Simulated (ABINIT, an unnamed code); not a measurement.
# Nb (Im-3m): electron-phonon coupling, part 2 of 7

Wanted: the coupling constant λ of Nb (Im-3m) at ambient pressure.

ABINIT 10.8.3; DFT PBE, scalar-relativistic, plane waves, PseudoDojo norm-conserving pseudopotentials.

So far. Step 3 (Relaxing the cell and atoms): The volume changes by -1.5 % in this run and stands -1.5 % from the first cell. Step 4 (Self-consistent run for the response): The cell stands at -0.57 GPa: the relaxation ran with a smoothed and higher cutoff, and the difference is a stress of the finite basis. The relaxed cell has a = 3.311 Å (conventional setting).

The database entry behind the starting cell differs from later determinations by our own check (about 0.8 % long, hydrogen-cycled sample), so it need not match the best structure at ambient conditions.

### 5. Zone-centre response

At q = 0 one unit cell holds all displacements. The response is solved for single atoms along the cell's directions, and symmetry skips those that follow from others. The crystal is treated as a metal, which screens a static field, so no field response is asked.

The input, dfpt_gamma.abi:

```

# common to the responses
getwfk_filepath "gso_WFK"
kptopt 2
nqpt 1
qpt 0.0 0.0 0.0
asr 0
chneut 0

# displacements
rfphon 1
rfatpol 1 1
rfdir 1 1 1
tolvrs 1.0d-10
prtwf 0
prtpot 1

# basis, mesh and filling
ecut 37.0
ngkpt 12 12 12
nshiftk 1
shiftk 0.0 0.0 0.0
istwfk *1
occopt 7
tsmear 0.01
nband 12
nstep 100
diemac 1000000.0
prtebands 0
prtgsr 0

# cell and atoms
acell 5.418348829 5.418348829 5.418348829
rprim 
    -0.5773502692 0.5773502692 0.5773502692
    0.5773502692 -0.5773502692 0.5773502692
    0.5773502692 0.5773502692 -0.5773502692
ntypat 1
znucl 41
natom 1
typat 1
xred 
    0.0 0.0 0.0
pp_dirpath "./pseudo"
pseudos "Nb.upf"
```

Command:

```sh
$ OMP_NUM_THREADS=1 mpirun -n 16 abinit dfpt_gamma.abi > dfpt_gamma.log
```

Numbers of over 12 decimals in the logs are rounded to 6 here.

dfpt_gamma.abo, the main output file:

```text
[banners, grids, parts of the stress and lines that vanish by symmetry left out]
- input  file    -> dfpt_gamma.abi
- output file    -> dfpt_gamma.abo
- root for input  files -> dfpt_gammai
- root for output files -> dfpt_gammao

 Symmetries : space group Im -3 m (#229); Bravais cI (body-center cubic)
================================================================================
 Values of the parameters that define the memory need of the present run (RF).
     intxc =       0      iscf =       7    lmnmax =       6     lnmax =       6
     mgfft =      30  mpssoang =       3    mqgrid =    3001     natom =       1
  nloc_mem =       1    nspden =       1   nspinor =       1    nsppol =       1
      nsym =      48    n1xccc =    2501    ntypat =       1    occopt =       7
   xclevel =       2
-    mband =          12        mffmem =           1         mkmem =          55
-   mkqmem =          55        mk1mem =          55           mpw =        1333
      nfft =       27000          nkpt =         868
- my_mband =          12
================================================================================
================================================================================

--------------------------------------------------------------------------------
------------- Echo of variables that govern the present computation ------------
--------------------------------------------------------------------------------
-
- outvars: echo of selected default values
-   iomode0 =  0 , fftalg0 =312 , wfoptalg0 =  0
-
- outvars: echo of global parameters not present in the input file
-  max_nthreads =    1
-
 -outvars: echo values of preprocessed input variables --------
            acell      5.4183488290E+00  5.4183488290E+00  5.4183488290E+00 Bohr
              amu      9.29063800E+01
              asr           0
           chneut           0
             ecut      3.70000000E+01 Hartree
-          fftalg         312
           istwfk        1    0    0    0    0    0    1    0    0    0
                         0    0    0    0    0    0    0    0    0    0
                         0    0    0    0    0    0    0    0    0    0
                         0    0    0    0    0    0    0    0    0    0
                         0    0    0    0    0    0    0    0    0    0
                       outvar_i_n : Printing only first  50 k-points.
              ixc     -101130
              kpt      0.00000000E+00  0.00000000E+00  0.00000000E+00
                       8.33333333E-02  0.00000000E+00  0.00000000E+00
                       1.66666667E-01  0.00000000E+00  0.00000000E+00
                       2.50000000E-01  0.00000000E+00  0.00000000E+00
                       [...]
                       outvar_i_n : Printing only first  50 k-points.
           kptopt           2
         kptrlatt       12    0    0      0   12    0      0    0   12
          kptrlen      6.50201859E+01
P           mkmem          55
P          mkqmem          55
P          mk1mem          55
            natom           1
            nband          12
           nbdbuf           2
            ngfft          30      30      30
             nkpt         868
             nqpt           1
            nstep         100
             nsym          48
           ntypat           1
              occ      2.000000  2.000000  2.000000  2.000000  2.000000  2.000000
                       1.000000  0.000000  0.000000  0.000000  0.000000  0.000000
                       2.000000  2.000000  2.000000  2.000000  2.000000  2.000000
                       1.000000  0.000000  0.000000  0.000000  0.000000  0.000000
                       [...]
                       prtocc : prtvol=0, do not print more k-points.
           occopt           7
        optdriver           1
        prtebands           0
           prtgsr           0
           prtpot           1
            prtwf           0
           rfphon           1
            rprim     -5.7735026920E-01  5.7735026920E-01  5.7735026920E-01
                       5.7735026920E-01 -5.7735026920E-01  5.7735026920E-01
                       5.7735026920E-01  5.7735026920E-01 -5.7735026920E-01
          spgroup         229
           symrel      1  0  0   0  1  0   0  0  1      -1  0  0   0 -1  0   0  0 -1
                      -1 -1 -1   0  0  1   0  1  0       1  1  1   0  0 -1   0 -1  0
                       0  1  0   1  0  0  -1 -1 -1       0 -1  0  -1  0  0   1  1  1
                       0  0  1  -1 -1 -1   1  0  0       0  0 -1   1  1  1  -1  0  0
                       [...]
           tolvrs      1.00000000E-10
            typat      1
              wtk        0.00058    0.00116    0.00116    0.00116    0.00116    0.00116
                         0.00058    0.00116    0.00116    0.00116    0.00116    0.00116
                         0.00116    0.00116    0.00116    0.00116    0.00116    0.00116
                         0.00116    0.00116    0.00116    0.00116    0.00116    0.00116
                       [...]
                       outvars : Printing only first  50 k-points.
            znucl       41.00000

================================================================================

 chkinp: Checking input parameters for consistency.

================================================================================
== DATASET  1 ==================================================================
-   mpi_nproc: 16, omp_nthreads: 1 (-1 if OMP is not activated)

--- !DatasetInfo
iteration_state: {dtset: 1, }
dimensions: {natom: 1, nkpt: 868, mband: 12, nsppol: 1, nspinor: 1, nspden: 1, mpw: 1333, }
cutoff_energies: {ecut:  37.0, pawecutdg:  -1.0, }
electrons: {nelect:   1.30000000E+01, charge:   0.00000000E+00, occopt:   7.00000000E+00, tsmear:   1.00000000E-02, }
meta: {optdriver: 1, rfphon: 1, }
...

 mkfilename: getwfk from: gso_WFK

 Real(R)+Recip(G) space primitive vectors, cartesian coordinates (Bohr,Bohr^-1):
 R(1)= -3.1282852  3.1282852  3.1282852  G(1)=  0.0000000  0.1598320  0.1598320
 R(2)=  3.1282852 -3.1282852  3.1282852  G(2)=  0.1598320  0.0000000  0.1598320
 R(3)=  3.1282852  3.1282852 -3.1282852  G(3)=  0.1598320  0.1598320  0.0000000
 Unit cell volume ucvol=  1.2245570E+02 bohr^3
 Angles (23,13,12)=  1.09471221E+02  1.09471221E+02  1.09471221E+02 degrees
 setup1 : take into account q-point for computing boxcut.

 getcut: wavevector=  0.0000  0.0000  0.0000  ngfft=  30  30  30
         ecut(hartree)=     37.000   => boxcut(ratio)=   2.02203

--- Pseudopotential description ------------------------------------------------
- pspini: atom type   1  psp file is ./pseudo/Nb.upf

   2.04165821E+02                                ecore*ucvol(ha*bohr**3)
--------------------------------------------------------------------------------

 ==>  initialize data related to q vector <==

 The list of irreducible perturbations for this q vector is:
    1)    idir= 1    ipert=   1

================================================================================

 The perturbation idir=   2  ipert=   1 is
 symmetric of a previously calculated perturbation.
 So, its SCF calculation is not needed.

 The perturbation idir=   3  ipert=   1 is
 symmetric of a previously calculated perturbation.
 So, its SCF calculation is not needed.

--------------------------------------------------------------------------------
 Perturbation wavevector (in red.coord.)   0.000000  0.000000  0.000000
 Perturbation : displacement of atom   1   along direction   1
 Found     6 symmetries that leave the perturbation invariant.
 symkpt : the number of k-points, thanks to the symmetries,
 is reduced to   189 .

--------------------------------------------------------------------------------

--------------------------------------------------------------------------------

 dfpt_looppert : total number of electrons, from k and k+q
  fully or partially occupied states are    1.300000E+01 and    1.300000E+01.
 Initialisation of the first-order wave-functions :
  ireadwf=   0

--- !BeginCycle
iteration_state: {dtset: 1, }
solver: {iscf: 7, nstep: 100, nline: 4, wfoptalg: 0, }
tolerances: {tolvrs: 1.00E-10, }
...

     iter   2DEtotal(Ha)        deltaE(Ha) residm    vres2
-ETOT  1  0.532810     -1.597E+03 8.876E+00 5.541E+02
 ETOT  2  1.42066981153732E-02 -5.186E-01 6.402E-02 2.208E+01
 ETOT  3  3.83208440922544E-04 -1.382E-02 2.513E-04 1.705E+00
 ETOT  4 -4.28778912777261E-04 -8.120E-04 6.795E-05 2.870E-03
 ETOT  5 -4.29915877560916E-04 -1.137E-06 1.636E-06 3.445E-05
 ETOT  6 -4.29924467056253E-04 -8.589E-09 8.301E-08 5.501E-08
 ETOT  7 -4.29924468875242E-04 -1.819E-12 4.921E-09 4.019E-10
 ETOT  8 -4.29924461826658E-04  7.049E-12 2.884E-10 1.927E-12

 At SCF step    8       vres2   =  1.93E-12 < tolvrs=  1.00E-10 =>converged.
================================================================================

 ----iterations are completed or convergence reached----

 Mean square residual over all n,k,spin=   32.148E-14; max=  28.841E-11

 Thirteen components of 2nd-order total energy (hartree) are
 1,2,3: 0th-order hamiltonian combined with 1st-order wavefunctions
     kin0=   1.27924875E+03 eigvalue=   6.27019479E+01  local=  -1.00300287E+03
 4,5,6: 1st-order hamiltonian combined with 1st and 0th-order wfs
 loc psp =  -1.42698662E+03  Hartree=   3.71827233E+02     xc=  -1.01950434E+02
 note that "loc psp" includes a xc core correction that could be resolved
 7,8,9: eventually, occupation + non-local contributions
    edocc=   2.20403059E+02     enl0=   7.68134923E+02   enl1=  -1.76773859E+03
 1-9 gives the relaxation energy (to be shifted if some occ is /=2.0)
   erelax=  -1.59736261E+03
 10,11,12 Non-relaxation  contributions : frozen-wavefunctions and Ewald
 fr.local=   7.14744083E+02 fr.nonlo=   8.83869483E+02  Ewald=   0.00000000E+00
 13,14 Frozen wf xc core corrections (1) and (2)
 frxc 1  =  -1.37161205E+02  frxc 2 =   1.35909817E+02
 Resulting in :
 2DEtotal=   -0.4299244618E-03 Ha. Also 2DEtotal=   -0.116988405874E-01 eV
    (2DErelax=   -1.5973626091E+03 Ha. 2DEnonrelax=    1.5973621791E+03 Ha)
    (  non-var. 2DEtotal :   -4.3024142755E-04 Ha)

================================================================================

 ---- first-order wavefunction calculations are completed ----

 ==> Compute Derivative Database <==

  2nd-order matrix (non-cartesian coordinates, masses not included,
   asr not included )
     j1       j2             matrix element
  dir pert dir pert     real part     imaginary part

   1    1   1    1        -0.0004302443         0.0000000000
   1    1   2    1         0.0001434148         0.0000000000
   1    1   3    1         0.0001434148         0.0000000000
   1    1   2    3         0.0000000000         0.0000000000
   1    1   3    3         0.0000000000         0.0000000000

   2    1   1    1         0.0001434148         0.0000000000
   2    1   2    1        -0.0004302443         0.0000000000
   2    1   3    1         0.0001434148         0.0000000000
   2    1   1    3         0.0000000000         0.0000000000
   2    1   3    3         0.0000000000         0.0000000000

   3    1   1    1         0.0001434148         0.0000000000
   3    1   2    1         0.0001434148         0.0000000000
   3    1   3    1        -0.0004302443         0.0000000000
   3    1   1    3         0.0000000000         0.0000000000
   3    1   2    3         0.0000000000         0.0000000000

   1    3   2    1         0.0000000000         0.0000000000
   1    3   3    1         0.0000000000         0.0000000000

   2    3   1    1         0.0000000000         0.0000000000
   2    3   3    1         0.0000000000         0.0000000000

   3    3   1    1         0.0000000000         0.0000000000
   3    3   2    1         0.0000000000         0.0000000000

  Dynamical matrix, in cartesian coordinates,
   if specified in the inputs, asr has been imposed
     j1       j2             matrix element
  dir pert dir pert     real part    imaginary part

   1    1   1    1        -0.0000146548         0.0000000000
   1    1   2    1         0.0000000000         0.0000000000
   1    1   3    1         0.0000000000         0.0000000000

   2    1   1    1         0.0000000000         0.0000000000
   2    1   2    1        -0.0000146548         0.0000000000
   2    1   3    1         0.0000000000         0.0000000000

   3    1   1    1         0.0000000000         0.0000000000
   3    1   2    1         0.0000000000         0.0000000000
   3    1   3    1        -0.0000146548         0.0000000000

  Phonon wavevector (reduced coordinates) :  0.00000  0.00000  0.00000
 Phonon energies in Hartree :
  -9.302245E-06 -9.302245E-06 -9.302245E-06
 Phonon frequencies in cm-1    :
- -2.041607E+00 -2.041607E+00 -2.041607E+00

== END DATASET(S) ==============================================================
================================================================================

 -outvars: echo values of variables after computation
            acell      5.4183488290E+00  5.4183488290E+00  5.4183488290E+00 Bohr
           etotal     -4.2992446183E-04
            fcart      0.0000000000E+00  0.0000000000E+00  0.0000000000E+00
           strten      0.0000000000E+00  0.0000000000E+00  0.0000000000E+00
================================================================================
```

With one atom there are acoustic modes alone, which should vanish; they come out at 2.04 cm⁻¹ in size, the error that the sum rule removes later.

### 6. Linear response on the mesh

Linear response treats each wavevector of the 6×6×6 mesh in the unit cell; the first-order potentials are kept for the electron-phonon matrix elements.

The input, dfpt_q.abi:

```
ndtset 15

# wavevectors
qpt1 0.1666666667 0.0 0.0
qpt2 0.3333333333 0.0 0.0
qpt3 0.5 0.0 0.0
qpt4 0.1666666667 0.1666666667 0.0
qpt5 0.3333333333 0.1666666667 0.0
qpt6 0.3333333333 0.3333333333 0.0
qpt7 0.1666666667 0.1666666667 0.1666666667
qpt8 0.3333333333 0.1666666667 0.1666666667
qpt9 -0.1666666667 0.1666666667 0.1666666667
qpt10 -0.3333333333 0.3333333333 0.1666666667
qpt11 0.5 0.5 0.1666666667
qpt12 -0.3333333333 0.5 0.1666666667
qpt13 -0.3333333333 0.3333333333 0.3333333333
qpt14 0.5 0.5 0.3333333333
qpt15 0.5 0.5 0.5

# displacements
getwfk_filepath "gso_WFK"
getwfq_filepath "gso_WFK"
kptopt 3
nqpt 1
rfphon 1
rfatpol 1 1
rfdir 1 1 1
tolvrs 1.0d-10
prtwf 0
prtpot 1

# basis, mesh and filling
ecut 37.0
ngkpt 12 12 12
nshiftk 1
shiftk 0.0 0.0 0.0
istwfk *1
occopt 7
tsmear 0.01
nband 12
nstep 100
diemac 1000000.0
prtebands 0
prtgsr 0

# cell and atoms
acell 5.418348829 5.418348829 5.418348829
rprim 
    -0.5773502692 0.5773502692 0.5773502692
    0.5773502692 -0.5773502692 0.5773502692
    0.5773502692 0.5773502692 -0.5773502692
ntypat 1
znucl 41
natom 1
typat 1
xred 
    0.0 0.0 0.0
pp_dirpath "./pseudo"
pseudos "Nb.upf"
```

Command:

```sh
$ OMP_NUM_THREADS=1 mpirun -n 16 abinit dfpt_q.abi > dfpt_q.log
```

dfpt_q.abo, the main output file:

```text
[banners, grids, parts of the stress and lines that vanish by symmetry left out]
- input  file    -> dfpt_q.abi
- output file    -> dfpt_q.abo
- root for input  files -> dfpt_qi
[...]
DATASET    1 : space group Im -3 m (#229); Bravais cI (body-center cubic)
[...]
nfft =       27000          nkpt =        1728
[...]
DATASET    2 : space group Im -3 m (#229); Bravais cI (body-center cubic)
[...]
nfft =       27000          nkpt =        1728
[...]
DATASET    3 : space group Im -3 m (#229); Bravais cI (body-center cubic)
[...]
nfft =       27000          nkpt =        1728
[...]
DATASET    4 : space group Im -3 m (#229); Bravais cI (body-center cubic)
[...]
nfft =       27000          nkpt =        1728
[...]
DATASET   14 : space group Im -3 m (#229); Bravais cI (body-center cubic)
[...]
nfft =       27000          nkpt =        1728
[...]
DATASET   15 : space group Im -3 m (#229); Bravais cI (body-center cubic)
[...]
nfft =       27000          nkpt =        1728
[...]
== DATASET  1 ==================================================================
[...]
cutoff_energies: {ecut:  37.0, pawecutdg:  -1.0, }
[...]
Perturbation : displacement of atom   1   along direction   1
[...]
-ETOT  1   79.261087407564     -1.851E+03 8.911E+00 3.814E+06
 ETOT  2   869.87143748288      7.906E+02 5.057E-01 4.240E+07
 ETOT  3  0.940527     -8.689E+02 4.858E-01 5.576E+03
 ETOT  4  0.820281     -1.202E-01 1.238E-03 1.743E+00
 ETOT  5  0.820009     -2.720E-04 1.548E-04 1.990E+00
[...]
At SCF step   12       vres2   =  7.70E-11 < tolvrs=  1.00E-10 =>converged.
[...]
Perturbation : displacement of atom   1   along direction   2
[...]
-ETOT  1  0.869819     -1.603E+03 8.758E+00 5.345E+02
[...]
At SCF step   12       vres2   =  4.04E-13 < tolvrs=  1.00E-10 =>converged.
[...]
Phonon wavevector (reduced coordinates) :  0.16667  0.00000  0.00000
 Phonon energies in Hartree :
[...]
Phonon frequencies in cm-1    :
-  4.283188E+01  6.257586E+01  1.048717E+02
[...]
== DATASET  2 ==================================================================
[...]
cutoff_energies: {ecut:  37.0, pawecutdg:  -1.0, }
[...]
- 41.00000  13.00000  171031                  znucl, zion, pspdat
[...]
Perturbation : displacement of atom   1   along direction   1
[...]
-ETOT  1   5.343070     -1.762E+03 1.106E+01 1.110E+02
[...]
ETOT 10   4.953459     -1.205E-11 1.093E-09 4.133E-10
 ETOT 11   4.953459      2.956E-11 1.161E-10 4.122E-14
 At SCF step   11       vres2   =  4.12E-14 < tolvrs=  1.00E-10 =>converged.
[...]
Phonon wavevector (reduced coordinates) :  0.50000  0.50000  0.50000
 Phonon energies in Hartree :
[...]
Phonon frequencies in cm-1    :
-  2.190629E+02  2.190629E+02  2.190629E+02
[...]
fcart2     0.0000000000E+00  0.0000000000E+00  0.0000000000E+00
            fcart3     0.0000000000E+00  0.0000000000E+00  0.000000
================================================================================
```

Read from the output:

| Quantity | Value |
| --- | --- |
| lowest mode on the q mesh (acoustic ones at the zone centre apart) | 42.83 cm⁻¹ |

Frequencies (cm⁻¹) before the sum rule at the irreducible wavevectors but Γ, which is solved apart; negative means imaginary. Frequencies by wavevector:

```
        q (fractions)  star  mode 1  mode 2  mode 3
           0.1667 0 0    12   42.83   62.58   104.9
           0.3333 0 0    12   115.4   121.8   161.3
              0.5 0 0     6   141.9   172.3   185.9
      0.1667 0.1667 0    24   78.37     102   162.1
      0.3333 0.1667 0    48     136   139.1   193.4
      0.3333 0.3333 0     8   124.5   171.9   171.9
 0.1667 0.1667 0.1667     8   123.5   123.5   192.7
 0.3333 0.1667 0.1667    12   151.2   159.8   177.9
-0.1667 0.1667 0.1667     6    56.6    56.6   159.9
-0.3333 0.3333 0.1667    24   122.9   127.1   188.1
       0.5 0.5 0.1667    12   142.3   180.2   188.3
   -0.3333 0.5 0.1667    24   145.7   166.3   194.5
-0.3333 0.3333 0.3333     6   173.3   173.3   186.1
       0.5 0.5 0.3333    12   175.7   204.5   206.7
          0.5 0.5 0.5     1   219.1   219.1   219.1
```

[end of part 2 of 7]

[Host names and launcher messages were left out of these logs when they were recorded.]

[Logs are printed without paths, hosts, clocks, repeated set-up lines and the standing remarks that a program may print on its own settings, such as how far it seeks lower states.]

[Hosts, paths, dates, database ids (printed as entryN), source tags and the programs' standing remarks are cut or masked in the printed files.]
